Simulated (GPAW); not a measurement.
# NaCl (Fm-3m): dielectric function, part 2 of 2

Aim: the dielectric function of NaCl (Fm-3m), with and without local fields.

GPAW 26.7.0; PBE and many-body steps on it, plane waves.

So far. Step 4 (ALDA response): The static value is 2.44. Step 5 (RPA response, local-field cutoff (10×10×10 mesh, 59 …): The static value is 2.42.

The database entry behind the starting cell differs from later determinations by our own check (an axis about 0.4 % short against later determinations), so it need not match the best structure at ambient conditions.

### Step 6. RPA response, fewer bands (10×10×10 mesh, 9 bands, screening to 50 eV, broadening 0.2 eV)

Level of this step: linear response, RPA, on PBE, plane waves, PAW (GPAW).

Contents of run.py:

```python
import json
import numpy as np
from gpaw.mpi import world
from gpaw.response.df import DielectricFunction

df = DielectricFunction('full.gpw',
    ecut=50,
    nbands=9,
    eta=0.2,
    frequencies={'type': 'nonlinear', 'domega0': 0.05, 'omega2': 10.0},
    intraband=False,
    txt='df.txt')
res = {'optical': {}, 'eels': []}
for d in 'x':
    y0, y = df.get_dielectric_function(direction=d, xc='RPA', filename=None)
    res['optical'][d] = [y0.real, y0.imag, y.real, y.imag]
res['w'] = df.get_frequencies()
for q_c in []:
    res['eels'].append(df.get_eels_spectrum(q_c=q_c, xc='RPA', filename=None))

if world.rank == 0:
    with open('result.json', 'w') as f:
        json.dump(res, f, default=lambda x: x.tolist())
```

Run with:

```
> mpirun -n 4 gpaw python run.py
```

Numbers of over 12 decimals in the logs are rounded to 6 here.

Output:

```text
Using integrator: PointIntegrator
NonLinearFrequencyDescriptor(from 0.000 to 31.943 eV, 276 points)
Nonperiodic BCs:  [False False False]
Using integrator: PointIntegrator
NonLinearFrequencyDescriptor(from 0.000 to 31.943 eV, 276 points)
Nonperiodic BCs:  [False False False]

Calculating chi0 body with:
    Ground state adapter containing:
    Number of spins: 1
    Number of kpoints: 1000
    Number of irreducible kpoints: 47
    Number of completely occupied states: 7
    Number of partially occupied states: 7
    Occupied states memory: 0.8544921875 M / cpu

[...]
Ground state adapter containing:
    Number of spins: 1
    Number of kpoints: 1000
    Number of irreducible kpoints: 47
    Number of completely occupied states: 7
    Number of partially occupied states: 7
    Occupied states memory: 0.8544921875 M / cpu

    Linear response parametrization:
    Number of frequency points: 276
    Planewave cutoff: 50.0
    Number of bands: 9
    Number of planewaves: 27
    Broadening (eta): 0.2
Integrating chi0 head and wings.

Symmetries of q_c:
    Direct symmetries (Uq -> q): 48
    Indirect symmetries (TUq -> q): 0
In total 48 allowed symmetries.

  [... matrices ...]
47 groups of equivalent kpoints. 95.3% reduction.

Integral kind: spectral function wings
```

Wall time 3.8 s (4 MPI ranks of Intel Xeon Platinum 8559C (Emerald Rapids), shared host); peak memory 0.53 GiB; 14 s of CPU time.

This step gave:

* ε at zero frequency: 1.977
* the same without local fields: 2.054

### Step 7. RPA response, scissors (10×10×10 mesh, 59 bands, screening to 50 eV, broadening 0.2 eV)

Edit run.py of step 6 so:

```diff
@@ -7,3 +7,3 @@
     ecut=50,
-    nbands=9,
+    nbands=59,
     eta=0.2,
@@ -11,2 +11,3 @@
     intraband=False,
+    eshift=0.5,
     txt='df.txt')
```

Run with:

```
> mpirun -n 4 gpaw python run.py
```

Output:

```text
Using integrator: PointIntegrator
NonLinearFrequencyDescriptor(from 0.000 to 83.949 eV, 376 points)
Nonperiodic BCs:  [False False False]
Using integrator: PointIntegrator
NonLinearFrequencyDescriptor(from 0.000 to 83.949 eV, 376 points)
Nonperiodic BCs:  [False False False]

Calculating chi0 body with:
    Ground state adapter containing:
    Number of spins: 1
    Number of kpoints: 1000
    Number of irreducible kpoints: 47
    Number of completely occupied states: 7
    Number of partially occupied states: 7
    Occupied states memory: 0.8544921875 M / cpu

[...]
Ground state adapter containing:
    Number of spins: 1
    Number of kpoints: 1000
    Number of irreducible kpoints: 47
    Number of completely occupied states: 7
    Number of partially occupied states: 7
    Occupied states memory: 0.8544921875 M / cpu

    Linear response parametrization:
    Number of frequency points: 376
    Planewave cutoff: 50.0
    Number of bands: 59
    Number of planewaves: 27
    Broadening (eta): 0.2
Integrating chi0 head and wings.

Symmetries of q_c:
    Direct symmetries (Uq -> q): 48
    Indirect symmetries (TUq -> q): 0
In total 48 allowed symmetries.

  [... matrices ...]
47 groups of equivalent kpoints. 95.3% reduction.

Integral kind: spectral function wings
```

Elapsed: 4.5 s, on 4 MPI ranks; peak memory 0.93 GiB.

This step gave:

```yaml
eps_at_zero_frequency: 2.274
the_same_without_local_fields: 2.652
```

The static value is 2.27.

### Step 8. RPA response, no empty band (10×10×10 mesh, 7 bands, screening to 30 eV, broadening 0.2 eV)

Edit run.py of step 7 so:

```diff
@@ -6,4 +6,4 @@
 df = DielectricFunction('full.gpw',
-    ecut=50,
-    nbands=59,
+    ecut=30,
+    nbands=7,
     eta=0.2,
@@ -11,3 +11,2 @@
     intraband=False,
-    eshift=0.5,
     txt='df.txt')
```

Run with:

```
> mpirun -n 4 gpaw python run.py
```

Output:

```text
Using integrator: PointIntegrator
NonLinearFrequencyDescriptor(from 0.000 to 20.892 eV, 225 points)
Nonperiodic BCs:  [False False False]
Using integrator: PointIntegrator
NonLinearFrequencyDescriptor(from 0.000 to 20.892 eV, 225 points)
Nonperiodic BCs:  [False False False]

Calculating chi0 body with:
    Ground state adapter containing:
    Number of spins: 1
    Number of kpoints: 1000
    Number of irreducible kpoints: 47
    Number of completely occupied states: 7
    Number of partially occupied states: 7
    Occupied states memory: 0.8544921875 M / cpu

[...]
Ground state adapter containing:
    Number of spins: 1
    Number of kpoints: 1000
    Number of irreducible kpoints: 47
    Number of completely occupied states: 7
    Number of partially occupied states: 7
    Occupied states memory: 0.8544921875 M / cpu

    Linear response parametrization:
    Number of frequency points: 225
    Planewave cutoff: 30.0
    Number of bands: 7
    Number of planewaves: 15
    Broadening (eta): 0.2
Integrating chi0 head and wings.

Symmetries of q_c:
    Direct symmetries (Uq -> q): 48
    Indirect symmetries (TUq -> q): 0
In total 48 allowed symmetries.

  [... matrices ...]
47 groups of equivalent kpoints. 95.3% reduction.

Integral kind: spectral function wings
```

Wall time 3.8 s (4 MPI ranks); peak memory 0.52 GiB.

This step gave:

```yaml
eps_at_zero_frequency: 1
the_same_without_local_fields: 1
```

The run ended normally, though the input holds a fault or crude settings.

The fault put into this input: no empty band.

### Step 9. The runs together

Times are wall times on 4 MPI ranks of Intel Xeon Platinum 8559C (Emerald Rapids), shared host, good to a factor of about two.

```csv
run,ε(0),without local fields,time
RPA response,2.33,2.74,13 s
ALDA response,2.44,2.74,6.3 s
"RPA response, local-field cutoff (10×10×10 mesh, 59 bands, screening to 15 eV, broadening 0.2 eV)",2.42,2.74,5.3 s
"RPA response, fewer bands (10×10×10 mesh, 9 bands, screening to 50 eV, broadening 0.2 eV)",1.98,2.05,3.8 s
"RPA response, scissors (10×10×10 mesh, 59 bands, screening to 50 eV, broadening 0.2 eV)",2.27,2.65,4.5 s
```

### Step 10. What came out

```
RPA response                                                                                      : ε(0) 2.33
ALDA response                                                                                     : ε(0) 2.44
RPA response, local-field cutoff (10×10×10 mesh, 59 bands, screening to 15 eV, broadening 0.2 eV) : ε(0) 2.42
RPA response, fewer bands (10×10×10 mesh, 9 bands, screening to 50 eV, broadening 0.2 eV)         : ε(0) 1.98
RPA response, scissors (10×10×10 mesh, 59 bands, screening to 50 eV, broadening 0.2 eV)           : ε(0) 2.27
```

**Reading.** In the optical limit the electronic ε(0) is 2.33, against 2.74 without local fields. ALDA response: ε(0) = 2.44. RPA response, local-field cutoff (10×10×10 mesh, 59 bands, screening to 15 eV, broadening 0.2 eV): ε(0) = 2.42. RPA response, fewer bands (10×10×10 mesh, 9 bands, screening to 50 eV, broadening 0.2 eV): ε(0) = 1.98. RPA response, scissors (10×10×10 mesh, 59 bands, screening to 50 eV, broadening 0.2 eV): ε(0) = 2.27. ε(0) converges slowly with a Γ-centred mesh, and this one is not shown settled. Unless a shift is named, the levels are those of the density functional, and only a kernel with a long-range part can bind an exciton.

[Paths, hosts, dates, memory and timing lines, banners, echoed tables and standing remarks are left out of the program output.]

[Logs are printed without paths, hosts, clocks, repeated set-up lines and the standing remarks that a program may print on its own settings, such as how far it seeks lower states.]

[Runs of the session that timed out or met a known fault of the program may be left out.]

[Hosts, paths, dates, database ids (printed as entryN), source tags and the programs' standing remarks are cut or masked in the printed files.]
